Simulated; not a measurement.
**Li2TiO3: complex band structure**

How good a tunnel barrier is Li2TiO3, and along which direction does it leak most?

Calculated with an electronic-structure code; PBE DFT, plane waves, PAW files, in the first sound run; inputs show where later runs differ.

### 1. The starting structure

It takes space group Immm (No. 71, orthorhombic). The conventional cell has a = 2.947 Å, b = 3.987 Å, c = 9.073 Å, α = 90.00°, β = 90.00°, γ = 90.00°. Nearest to Li lie 6 O at 2.00 to 2.22 Å. Ti has 6 O at 1.99 Å nearest. Nearest to O lie 2 Ti at 1.99 Å and 4 Li at 2.13 Å. Nearest to O lie 2 Ti at 1.99 Å and 4 Li at 2.00 to 2.22 Å. Farther neighbours and most contacts between anions are not listed.

Coordinates:

```cif
data_structure
_symmetry_space_group_name_H-M 'P 1'
_symmetry_Int_Tables_number 1
_cell_length_a 5.1699
_cell_length_b 5.1699
_cell_length_c 5.1699
_cell_angle_alpha 146.876
_cell_angle_beta 134.635
_cell_angle_gamma 57.311
_cell_volume 53.31
loop_
_atom_site_label
_atom_site_type_symbol
_atom_site_fract_x
_atom_site_fract_y
_atom_site_fract_z
_atom_site_occupancy
Li1 Li 0.67000 0.67000 0.00000 1
Li2 Li 0.33000 0.33000 0.00000 1
Ti3 Ti 0.00000 0.00000 0.00000 1
O4 O 0.50000 0.00000 0.50000 1
O5 O 0.14765 0.64765 0.50000 1
O6 O 0.85235 0.35235 0.50000 1
```

### 2. The bulk crystal and its band edges

The energy window and the wavevectors of the next steps follow from the band edges, so these are searched first, off the mesh as well.

The input, input.yaml:

```yaml
crystal:
  lattice:
    - [-1.473677, 1.993648, 4.536655]
    - [1.473677, -1.993648, 4.536655]
    - [1.473677, 1.993648, -4.536655]
  atoms:
    - { symbol: Li, position: [0.670004, 0.670004, 0.0] }
    - { symbol: Li, position: [0.329996, 0.329996, 0.0] }
    - { symbol: Ti, position: [0.0, 0.0, 0.0] }
    - { symbol: O, position: [0.5, 0.0, 0.5] }
    - { symbol: O, position: [0.147654, 0.647654, 0.5] }
    - { symbol: O, position: [0.852346, 0.352346, 0.5] }
kpoints:
  mp_grid: { grid: [9, 9, 9] }
  band_path: { path: [VBM, CBM], npoints: 30 }
scf:
  occupations: { method: fixed }
hamiltonian:
  xc: pbe
output:
  eigenvalues: true
```

Run with:

```bash
$ dft run input.yaml --threads 2 --pin off --max-ram 4096MiB --backend cpu --events-out ev --progress --plain --runs-dir out
```

Numbers of over 12 decimals in the logs are rounded to 6 here.

What it wrote:

```text
basis.fft_grid_basis auto: the FFT boxes are laid along the combinations [[1, 0, 1], [0, 1, 1], [0, 0, 1]] of the cell's own vectors, 3.987, 2.947 and 5.170 Å long. The dense box has 27×20×36 points. Along the cell's own vectors, as sized, it would have 36×36×36, 2.40 times as many. Of the 8 symmetry operations that the crystal satisfies within crystal.symmetry.tolerance (time reversal apart; of a slab, those that ke [...]
Engine: dft, x86_64-unknown-linux-gnu
Pseudopotentials: kind: paw
Pseudopotential: Li, paw, valence charge 3, recommended cutoff 420 eV (normal), Li.paw
Pseudopotential: Ti, paw, valence charge 12, recommended cutoff 420 eV (normal), Ti.paw
Pseudopotential: O, paw, valence charge 6, recommended cutoff 420 eV (normal), O.paw
Functional definition: PBE
  parameter kappa = 0.804
  parameter beta = 0.066725
  exchange = pbe_x(kappa = kappa, mu = beta*pi^2/3)
  correlation = pbe_c(beta = beta)
Crystal: 6 atoms, lattice volume = 53.315 Å³
Basis set: ecut = 420 eV, 1033 PW (Γ), FFT grids on a1+a3, a2+a3, a3
Bands: 24, of which v1, the nominal top of the filled ones, is band 18 counted from 1 (17 counted from 0)
Symmetry: 8 space group operations
Space group: Immm (ITA 71), of the structure as read, at distance tolerance 3.8e-5 Å
k-points: 125 of 729
Non-local potential: Li, projectors of the file, l = 0: 3, l = 1: 2, l = 2: 1
Non-local potential: Ti, projectors of the file, l = 0: 3, l = 1: 2, l = 2: 3, l = 3: 1
Non-local potential: O, projectors of the file, l = 0: 2, l = 1: 2, l = 2: 1
PAW form: soft (Blöchl's): semilocal exchange-correlation on the pseudo side does not see the compensation charge
PAW one-centre angular grid: Li, 110 points (default); XC on 64 Gauss nodes
PAW one-centre angular grid: Ti, 590 points (default); XC on 64 Gauss nodes
PAW one-centre angular grid: O, 110 points (default); XC on 64 Gauss nodes
Initial density: superposition of atomic densities (neutral atoms: chi_scale 0, normalization atom), corrected by the library's trained network
Initial wavefunctions: pseudopotential atomic-orbital guess
Functional: x = pbe(κ = 0.804, μ = 0.219515), c = pbe(β = 0.066725)
SCF iter   1: F=—  HF=-4619.662800 eV  |F-HF|=—  |Δ(HF+E_count)|=         —  Δρ=2.38e-3  dr2=1.72e-3  ethr=1.77e-3  ⟨swp⟩=3.9  Hψ=11463  notcnv=0  defer=446
preconditioner: auto → none  [insulator: Δε(μ)=2.144 eV  Ē_g=10.988 eV  n_scr=10 (ndim 8)  ℏωp=24.9 eV  f_vac=0.000  ε∞_Penn≈6.1]
SCF iter   2: F=—  HF=-4619.662799 eV  |F-HF|=—  |Δ(HF+E_count)|=   7.01e-7  Δρ=1.43e-3  dr2=6.59e-4  ethr=4.79e-6  ⟨swp⟩=2.8  Hψ=6271  notcnv=0  defer=500
SCF iter   3: F=—  HF=-4619.662937 eV  |F-HF|=—  |Δ(HF+E_count)|=   1.39e-4  Δρ=1.05e-3  dr2=5.59e-4  ethr=1.83e-6  ⟨swp⟩=2.1  Hψ=4514  notcnv=0  defer=500
SCF iter   4: F=—  HF=-4619.662875 eV  |F-HF|=—  |Δ(HF+E_count)|=   6.27e-5  Δρ=2.04e-4  dr2=1.03e-5  ethr=1.55e-6  ⟨swp⟩=2.1  Hψ=4093  notcnv=0  defer=252
SCF iter   5: F=—  HF=-4619.662888 eV  |F-HF|=—  |Δ(HF+E_count)|=   1.32e-5  Δρ=9.82e-5  dr2=4.10e-6  ethr=2.85e-8  ⟨swp⟩=2.0  Hψ=4301  notcnv=0  defer=125
SCF iter   6: F=—  HF=-4619.662889 eV  |F-HF|=—  |Δ(HF+E_count)|=   9.95e-7  Δρ=5.87e-5  dr2=1.49e-6  ethr=1.14e-8  ⟨swp⟩=2.8  Hψ=4819  notcnv=0  defer=125
SCF iter   7: F=—  HF=-4619.662889 eV  |F-HF|=—  |Δ(HF+E_count)|=   3.50e-7  Δρ=2.57e-5  dr2=2.82e-7  ethr=4.14e-9  ⟨swp⟩=1.0  Hψ=2875  notcnv=0  defer=125
SCF iter   8: F=-4619.662889 eV  HF=-4619.662889 eV  |F-HF|=2.24e-9  |Δ(HF+E_count)|=   9.66e-8  Δρ=5.67e-6  dr2=1.32e-8  ethr=2.78e-10  ⟨swp⟩=7.7  Hψ=9515  notcnv=0
SCF 1 converged in 8 iterations: F = -4619.662889 eV  dr2 = 1.32e-8
  greatest PAW one-centre occupation: 1.000 electrons in one spin orbital (limit 2), on the Li atom at site 1 (counted from 0), in its partial waves of l = 0
NSCF: frozen V_eff on 46 k-points
NSCF: frozen V_eff on 46 k-points
[...]
SCF converged after 8 iterations
Free energy (F): -4619.662889 eV
Harris-Foulkes:  -4619.662889 eV  (|F-HF|=2.24e-9)
Internal energy: -4619.662889 eV  (E = F + TS)
E sigma→0 (E₀):  -4619.662889 eV
Fermi energy:    6.957329 eV
--- Per-component energies (eV) ---
  E_band       = -368.352553
  E_kinetic    = 844.899844
  E_local      = -2190.842572  (includes V_loc(G=0)·N_el)
  E_nonlocal   = 79.926391
  E_hartree    = 816.857684
  E_xc         = -344.134593
  E_vxc        = -437.166280  (∫ρ·V_xc dr)
  E_paw        = -1561.028644  (= ΣΔE_a)
  E_vpaw       = -298.894011  (= ΣTr[D̂ρ^β])
  E_aug_tail   = 0.007532  (compensation charges beyond the density's cutoff)
  E_ewald      = -2265.348532
  E_smearing   = -0.000000  (= −TS)
  E_closure    = -0.000000  (closes the sum)
  Σ components = -4619.662889   (vs F -4619.662889, Δ=0.00e0)
--- Band table (eV; the first three rows and the last of 125) ---
  k-point 0: bands = [... 14 lower, 5.9856, 6.7105, 6.7106, 6.9513, 9.6105, 9.7728, 10.3667, 11.6126, ... 2 higher]
  k-point 1: bands = [... 14 lower, 5.6009, 6.1393, 6.6452, 6.6623, 9.8779, 9.9758, 10.3632, 11.9886, ... 2 higher]
  k-point 2: bands = [... 14 lower, 4.8016, 5.5160, 6.4729, 6.5230, 10.2628, 10.3539, 10.3788, 12.7933, ... 2 higher]
  k-point 124: bands = [... 14 lower, 5.4148, 5.6209, 6.2400, 6.6129, 9.6435, 9.7480, 10.2856, 11.6651, ... 2 higher]
```

It took 19 s on 2 threads of AMD EPYC 7R43, shared host; peak memory 0.44 GiB; 22 s of CPU time.

This step gave:

* free energy: -4619.6629 eV
* Fermi energy: 6.957 eV
* gap on the k-mesh: 2.119 eV
* gap on path: 2.091 eV, by band count; negative where bands overlap
* direct gap on path: 2.348 eV
* edge places on path: 0, 1.934 1/A along the path

Electronic bands along the path, in eV, zero at the Fermi level (highest filled level under fixed occupations); v1 is the highest filled band, c1 the lowest empty one:

| point | v4 | v3 | v2 | v1 | c1 | c2 | c3 | c4 |
| --- | --- | --- | --- | --- | --- | --- | --- | --- |
| VBM | -1.47 | -1.39 | -0.67 | 0.00 | 2.35 | 2.82 | 3.48 | 4.74 |
| halfway | -2.60 | -1.10 | -0.49 | -0.41 | 3.40 | 3.95 | 3.97 | 5.64 |
| CBM | -1.63 | -1.33 | -1.19 | -0.77 | 2.09 | 3.09 | 3.64 | 4.79 |

The searched edges give 2.09 eV, under the 2.12 eV of the mesh, which misses an edge.

### 3. Complex bands, plane (001), k-mesh 8×8×8

This step: PBE DFT, plane waves, PAW files; complex bands by layer matching along the plane's normal.

The same crystal is laid in a cell whose first two vectors span the (001) plane (indices of the standard conventional cell, whose axes can be ordered otherwise than in the bulk input). At fixed energy and wavevector in the plane the solver finds all kz, real and complex. A few wavevectors are listed, (0, 0), (-0.5, 0) and (0.5, 0) (two of them one point) in units of the plane's reciprocal vectors; the slowest state needn't be among them.

The input, input.yaml:

```yaml
crystal:
  lattice:
    - [2.947354, 0.0, 0.0]
    - [0.0, 3.987296, 0.0]
    - [1.473677, 1.993648, 4.536655]
  atoms:
    - { symbol: Li, position: [0.329996, 0.329996, 0.340008] }
    - { symbol: Li, position: [0.670004, 0.670004, 0.659992] }
    - { symbol: Ti, position: [0.0, 0.0, 0.0] }
    - { symbol: O, position: [0.0, 0.5, 0.0] }
    - { symbol: O, position: [0.352346, 0.852346, 0.295308] }
    - { symbol: O, position: [0.647654, 0.147654, 0.704692] }
kpoints:
  mp_grid: { grid: [8, 8, 8] }
scf:
  occupations: { method: fixed }
hamiltonian:
  xc: pbe
output:
  eigenvalues: true
  transmission:
    leads: [[0, 0]]
    kpoints: [[0.0, 0.0], [-0.5, 0.0], [0.5, 0.0]]
    e_range: [-1.0, 3.09]
    de: 0.07
```

What it wrote:

```text
[...]
Crystal: 6 atoms, lattice volume = 53.315 Å³
Basis set: ecut = 420 eV, 1033 PW (Γ)
Bands: 24, of which v1, the nominal top of the filled ones, is band 18 counted from 1 (17 counted from 0)
Symmetry: 8 space group operations
[...]
k-points: 95 of 512
[...]
SCF iter   1: F=—  HF=-4619.662776 eV  |F-HF|=—  |Δ(HF+E_count)|=         —  Δρ=2.37e-3  dr2=1.72e-3  ethr=1.77e-3  ⟨swp⟩=3.9  Hψ=8724  notcnv=0  defer=342
[...]
SCF iter   8: F=-4619.662866 eV  HF=-4619.662866 eV  |F-HF|=7.85e-9  |Δ(HF+E_count)|=   5.64e-8  Δρ=6.07e-6  dr2=1.77e-8  ethr=2.78e-10  ⟨swp⟩=7.7  Hψ=7162  notcnv=0
SCF 1 converged in 8 iterations: F = -4619.662866 eV  dr2 = 1.77e-8
[...]
transmission: 6 of 18 steps passed
transmission: 12 of 18 steps passed
transmission: 18 of 18 steps passed
SCF converged after 8 iterations
Free energy (F): -4619.662866 eV
[...]
Internal energy: -4619.662866 eV  (E = F + TS)
E sigma→0 (E₀):  -4619.662866 eV
Fermi energy:    6.957845 eV
[...]
--- Band table (eV; the first three rows and the last of 95) ---
  k-point 0: bands = [... 14 lower, 5.9857, 6.7105, 6.7106, 6.9514, 9.6104, 9.7727, 10.3666, 11.6125, ... 2 higher]
  k-point 1: bands = [... 14 lower, 5.9302, 6.4920, 6.6597, 6.9504, 9.5763, 9.7735, 10.3770, 11.6414, ... 2 higher]
  k-point 2: bands = [... 14 lower, 5.7889, 5.9569, 6.5250, 6.9509, 9.4791, 9.7755, 10.4023, 11.6823, ... 2 higher]
  k-point 94: bands = [... 14 lower, 4.6039, 5.3221, 5.7104, 6.6610, 10.6591, 10.7121, 10.9557, 12.8952, ... 2 higher]
--- Transmission ---
  basis      : 101 plane waves across, 6 finite elements along
  points     : 3, as listed
  energies   : 59 from -1.000000 to 3.060000 eV about the Fermi level, 0.070000 eV apart; the leads are filled to 1.045384 eV, and channels, transmission and decay are at 1.030000 eV
  crystal 0  : O3Ti1Li2, at the sites [0, 0], period 4.5367 Å: whole cells are its period
    offset         : up to 0.0000 Å between an atom of the period and one for which it stands
    channels       : 0.000000e0 a spin
    conductance    : none, the energies end too early or step too widely for 300 K: set another output.transmission.e_range or a lower de, or, where they end at an eighth of basis.ecutwfc, a higher one
    slowest decay  : 0.3482 /Å at (0.0000, 0.0000)
```

Run time: 24 s. Hardware: 2 threads; peak memory 0.42 GiB.

Numbers from this step:

```yaml
fermi_energy: 6.958 eV
gap_on_the_k_mesh: 2.091 eV
level_to_which_the_leads_are_filled: 1.045 eV from the Fermi level
decay_constant_at_the_filling_level_zone_centre: 0.3482 Å⁻¹
decay_constant_at_the_filling_level_slowest_listed_point: 0.3482 Å⁻¹
```

K parallel (0, 0); values up to 1.5 1/Å, a degenerate pair printed once or twice; energies at which all values exceed this have no row. The Im kz of the slowest decaying states by energy, zero at the highest filled level on the SCF mesh:

| energy (eV) | decay 1 (Å⁻¹) | decay 2 (Å⁻¹) | decay 3 (Å⁻¹) | decay 4 (Å⁻¹) |
| --- | --- | --- | --- | --- |
| -1.00 | 0.277 | 0.345 | 0.999 | 1.38 |
| -0.86 | 0.229 | 0.237 | 0.378 | 0.954 |
| -0.65 | 0.389 | 0.415 | 0.868 | 1.36 |
| -0.51 | 0.434 | 0.470 | 0.785 | 1.35 |
| -0.37 | 0.449 | 0.611 | 1.34 | 1.49 |
| -0.16 | 0.106 | 0.219 | 0.467 | 0.539 |
| -0.02 | 0.167 | 0.288 | 0.342 | 0.475 |
| 0.12 | 0.209 | 0.424 | 0.467 | 0.482 |
| 0.33 | 0.255 | 0.488 | 0.514 | 0.542 |
| 0.47 | 0.280 | 0.490 | 0.562 | 0.571 |
| 0.61 | 0.301 | 0.491 | 0.594 | 0.603 |
| 0.82 | 0.327 | 0.487 | 0.621 | 0.656 |
| 0.96 | 0.342 | 0.483 | 0.635 | 0.686 |
| 1.10 | 0.354 | 0.476 | 0.648 | 0.713 |
| 1.24 | 0.366 | 0.467 | 0.659 | 0.738 |
| 1.45 | 0.380 | 0.448 | 0.673 | 0.769 |
| 1.59 | 0.388 | 0.431 | 0.680 | 0.787 |
| 1.73 | 0.394 | 0.408 | 0.687 | 0.803 |
| 1.94 | 0.360 | 0.402 | 0.695 | 0.822 |
| 2.08 | 0.311 | 0.405 | 0.699 | 0.830 |
| 2.22 | 0.231 | 0.407 | 0.702 | 0.835 |
| 2.43 | 0.405 | 0.705 | 0.831 | 1.06 |
| 2.57 | 0.397 | 0.706 | 0.820 | 1.06 |
| 2.71 | 0.234 | 0.369 | 0.706 | 0.798 |
| 2.92 | 0.414 | 0.705 | 0.740 | 0.936 |
| 3.06 | 0.462 | 0.676 | 0.703 | 1.01 |

K parallel (-0.5, 0); values up to 1.5 1/Å, a degenerate pair printed once or twice; energies at which all values exceed this have no row. The Im kz of the slowest decaying states by energy, zero at the highest filled level on the SCF mesh:

| energy (eV) | decay 1 (Å⁻¹) | decay 2 (Å⁻¹) | decay 3 (Å⁻¹) | decay 4 (Å⁻¹) |
| --- | --- | --- | --- | --- |
| -1.0000 | 0.458 | 0.489 | 0.612 | - |
| -0.7200 | 0.211 | 0.571 | 0.863 | - |
| -0.5100 | 0.366 | 0.606 | 0.933 | - |
| -0.2300 | 0.452 | 0.633 | 0.990 | - |
| -0.0200 | 0.495 | 0.643 | 1.02 | - |
| 0.2600 | 0.538 | 0.647 | 1.06 | - |
| 0.4700 | 0.563 | 0.643 | 1.08 | - |
| 0.7500 | 0.589 | 0.629 | 1.10 | - |
| 1.0300 | 0.606 | 0.608 | 1.12 | - |
| 1.2400 | 0.580 | 0.619 | 1.14 | - |
| 1.5200 | 0.529 | 0.629 | 1.15 | - |
| 1.7300 | 0.471 | 0.634 | 1.17 | - |
| 2.0100 | 0.299 | 0.637 | 1.18 | - |
| 2.2200 | 0.304 | 0.637 | 1.19 | - |
| 2.5000 | 0.400 | 0.632 | 1.19 | 1.47 |
| 2.7800 | 0.388 | 0.624 | 1.19 | 1.43 |
| 2.9900 | 0.281 | 0.614 | 1.18 | 1.39 |

K parallel (0.5, 0); values up to 1.5 1/Å, a degenerate pair printed once or twice; energies at which all values exceed this have no row. Im kz of the slowest decaying states against energy, zero at the highest filled level on the SCF mesh:

| energy (eV) | decay 1 (Å⁻¹) | decay 2 (Å⁻¹) | decay 3 (Å⁻¹) | decay 4 (Å⁻¹) |
| --- | --- | --- | --- | --- |
| -1.0000 | 0.458 | 0.489 | 0.612 | - |
| -0.7200 | 0.211 | 0.571 | 0.863 | - |
| -0.5100 | 0.366 | 0.606 | 0.933 | - |
| -0.2300 | 0.452 | 0.633 | 0.990 | - |
| -0.0200 | 0.495 | 0.643 | 1.02 | - |
| 0.2600 | 0.538 | 0.647 | 1.06 | - |
| 0.4700 | 0.563 | 0.643 | 1.08 | - |
| 0.7500 | 0.589 | 0.629 | 1.10 | - |
| 1.0300 | 0.606 | 0.608 | 1.12 | - |
| 1.2400 | 0.580 | 0.619 | 1.14 | - |
| 1.5200 | 0.529 | 0.629 | 1.15 | - |
| 1.7300 | 0.471 | 0.634 | 1.17 | - |
| 2.0100 | 0.299 | 0.637 | 1.18 | - |
| 2.2200 | 0.304 | 0.637 | 1.19 | - |
| 2.5000 | 0.400 | 0.632 | 1.19 | 1.47 |
| 2.7800 | 0.388 | 0.624 | 1.19 | 1.43 |
| 2.9900 | 0.281 | 0.614 | 1.18 | 1.39 |

At the listed wavevectors the last open channel is at -0.30 eV and the next at +2.36 eV on the grid, wider than the gap, since narrow bands can fall between grid energies. At +1.03 eV, the grid energy nearest the filling level (the middle of the gap on the SCF mesh), the slowest state at the listed wavevectors decays with κ = 0.348 Å⁻¹, its amplitude falling by e over 2.9 Å. Through 1 nm of this crystal that state's transmission falls by exp(−2 × 0.348 Å⁻¹ × 10 Å) = 9.5e-4.

### 4. Decay over the two-dimensional zone

The listed points could miss the slowest state, so one energy near mid-gap is solved on a mesh of 24×18.

input.yaml: that of step 3 with these lines changed.

```diff
@@ -20,6 +20,2 @@
   eigenvalues: true
-  transmission:
-    leads: [[0, 0]]
-    kpoints: [[0.0, 0.0], [-0.5, 0.0], [0.5, 0.0]]
-    e_range: [-1.0, 3.09]
-    de: 0.07
+  transmission: { leads: [[0, 0]], kmesh: [24, 18], e_range: [1.05, 1.06], de: 0.05 }
```

What it wrote:

```text
[...]
Crystal: 6 atoms, lattice volume = 53.315 Å³
Basis set: ecut = 420 eV, 1033 PW (Γ)
Bands: 24, of which v1, the nominal top of the filled ones, is band 18 counted from 1 (17 counted from 0)
Symmetry: 8 space group operations
[...]
k-points: 95 of 512
[...]
SCF iter   1: F=—  HF=-4619.662776 eV  |F-HF|=—  |Δ(HF+E_count)|=         —  Δρ=2.37e-3  dr2=1.72e-3  ethr=1.77e-3  ⟨swp⟩=3.9  Hψ=8724  notcnv=0  defer=342
[...]
SCF iter   8: F=-4619.662866 eV  HF=-4619.662866 eV  |F-HF|=7.85e-9  |Δ(HF+E_count)|=   5.64e-8  Δρ=6.07e-6  dr2=1.77e-8  ethr=2.78e-10  ⟨swp⟩=7.7  Hψ=7162  notcnv=0
SCF 1 converged in 8 iterations: F = -4619.662866 eV  dr2 = 1.77e-8
[...]
transmission: 96 of 780 steps passed
transmission: 168 of 780 steps passed
[...]
transmission: 780 of 780 steps passed
SCF converged after 8 iterations
Free energy (F): -4619.662866 eV
[...]
Internal energy: -4619.662866 eV  (E = F + TS)
E sigma→0 (E₀):  -4619.662866 eV
Fermi energy:    6.957845 eV
[...]
--- Band table (eV; the first three rows and the last of 95) ---
  k-point 0: bands = [... 14 lower, 5.9857, 6.7105, 6.7106, 6.9514, 9.6104, 9.7727, 10.3666, 11.6125, ... 2 higher]
  k-point 1: bands = [... 14 lower, 5.9302, 6.4920, 6.6597, 6.9504, 9.5763, 9.7735, 10.3770, 11.6414, ... 2 higher]
  k-point 2: bands = [... 14 lower, 5.7889, 5.9569, 6.5250, 6.9509, 9.4791, 9.7755, 10.4023, 11.6823, ... 2 higher]
  k-point 94: bands = [... 14 lower, 4.6039, 5.3221, 5.7104, 6.6610, 10.6591, 10.7121, 10.9557, 12.8952, ... 2 higher]
--- Transmission ---
  basis      : 101 plane waves across, 6 finite elements along
  points     : 130, standing for a mesh of 24 x 18
  energies   : 1 from 1.050000 to 1.050000 eV about the Fermi level; the leads are filled to 1.045384 eV, and channels, transmission and decay are at 1.050000 eV
  crystal 0  : O3Ti1Li2, at the sites [0, 0], period 4.5367 Å: whole cells are its period
[...]
channels       : 0.000000e0 a spin
    conductance    : none, crystal 0 has no channel at the energies, or these end too early or step too widely for 300 K: set another output.transmission.e_range or a lower de, or, where they end at an eighth of basis.ecutwfc, a higher one
    slowest decay  : 0.3501 /Å at (0.0000, 0.0000)
```

Elapsed: 53 s, on 2 threads; peak memory 0.44 GiB.

Numbers from this step:

```
least decay constant on the mesh : 0.3501 Å⁻¹
```

Slowest decay constant (1/Å; 0 where a channel is open) over k1 and k2. At 1.0500 eV from the Fermi level.

Ten even steps from '0' (0.350) to '9' (0.749):
```
777544656799799765644577
677443466797679766434477
676443457775557775434467
666444344664446644344466
666444333333333333344466
666544432221112223444566
667544432110001123444576
667544432100000123444576
666544432100000123444566
667544432100000123444576
667544432110001123444576
666544432221112223444566
666444333333333333344466
666444344664446644344466
676443457775557775434467
677443466797679766434477
777544656799799765644577
788544556799899765544588
```
Columns: k1 (b1) from -0.5 to 0.458; rows upwards: k2 (b2) from -0.5 to 0.444.

The least value on the mesh is 0.350 Å⁻¹ at +1.05 eV. At that energy the listed points give about 0.350 Å⁻¹ by interpolation, so the mesh holds no clearly slower state.

(Continued in part 2 of 2.)

[Logs are printed without paths, hosts, clocks, repeated set-up lines and the standing remarks that a program may print on its own settings, such as how far it seeks lower states.]

[Hosts, paths, dates, database ids (printed as entryN), source tags and the programs' standing remarks are cut or masked in the printed files.]
